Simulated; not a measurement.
### Lattice dynamics of Te (P3_121, 3 atoms in the cell)

It takes space group P3_121 (No. 152, trigonal). The conventional cell has a = 4.316 Å, b = 4.316 Å, c = 5.957 Å, α = 90.00°, β = 90.00°, γ = 120.00°. Nearest to Te lie 2 Te at 2.91 Å.

```xyz
3
Lattice="4.3164 0.0000 0.0000 -2.1582 3.7381 0.0000 0.0000 0.0000 5.9571" Properties=species:S:1:pos:R:3 pbc="T T T"
Te    1.2253    0.0000    1.9857
Te   -0.6126    1.0611    3.9714
Te    1.5456    2.6770    0.0000
```

```
method                                                  : DFT PBEsol, scalar-relativistic, plane waves, PAW
program                                                 : unnamed code
settings of one run                                     : cutoff 420 eV, 15×15×8 k-mesh, Methfessel-Paxton occupations, smearing width 0.2 eV, PAW set soft 2
cost                                                    : 4 runs, 1.9 min in all on 8 threads of Arm Neoverse V2, shared host (the runs of this entry)
notes                                                   : The database entry behind the starting cell differs from later determinations by our own check (inner coordinate of an old entry). With no gap, or one that is small against the smearing, the frequencies hang on the k mesh and the smearing, most of all near Kohn anomalies. Spin-orbit coupling is left out, which can matter for the heavy elements here. These are harmonic frequencies at zero temperature: anharmonic shifts, linewidths and thermal expansion are left out.
space group after relaxation (within 0.01 Å)            : P3_121
volume per atom                                         : 32.0 Å³
electronic character                                    : no gap on this mesh
highest optical mode at the zone centre (no LO-TO term) : 126 cm⁻¹
lowest optical zone-centre mode                         : 81.1 cm⁻¹
imaginary modes at Γ (the only wavevector solved)       : none
```

The structure is stable against zone-centre distortions, since no mode there is imaginary; other wavevectors were not solved, so zone-boundary instabilities are untested. The optical modes at Γ span 81 to 126 cm⁻¹.

[Logs are printed without paths, hosts, clocks, repeated set-up lines and the standing remarks that a program may print on its own settings, such as how far it seeks lower states.]

[Hosts, paths, dates, database ids (printed as entryN), source tags and the programs' standing remarks are cut or masked in the printed files.]
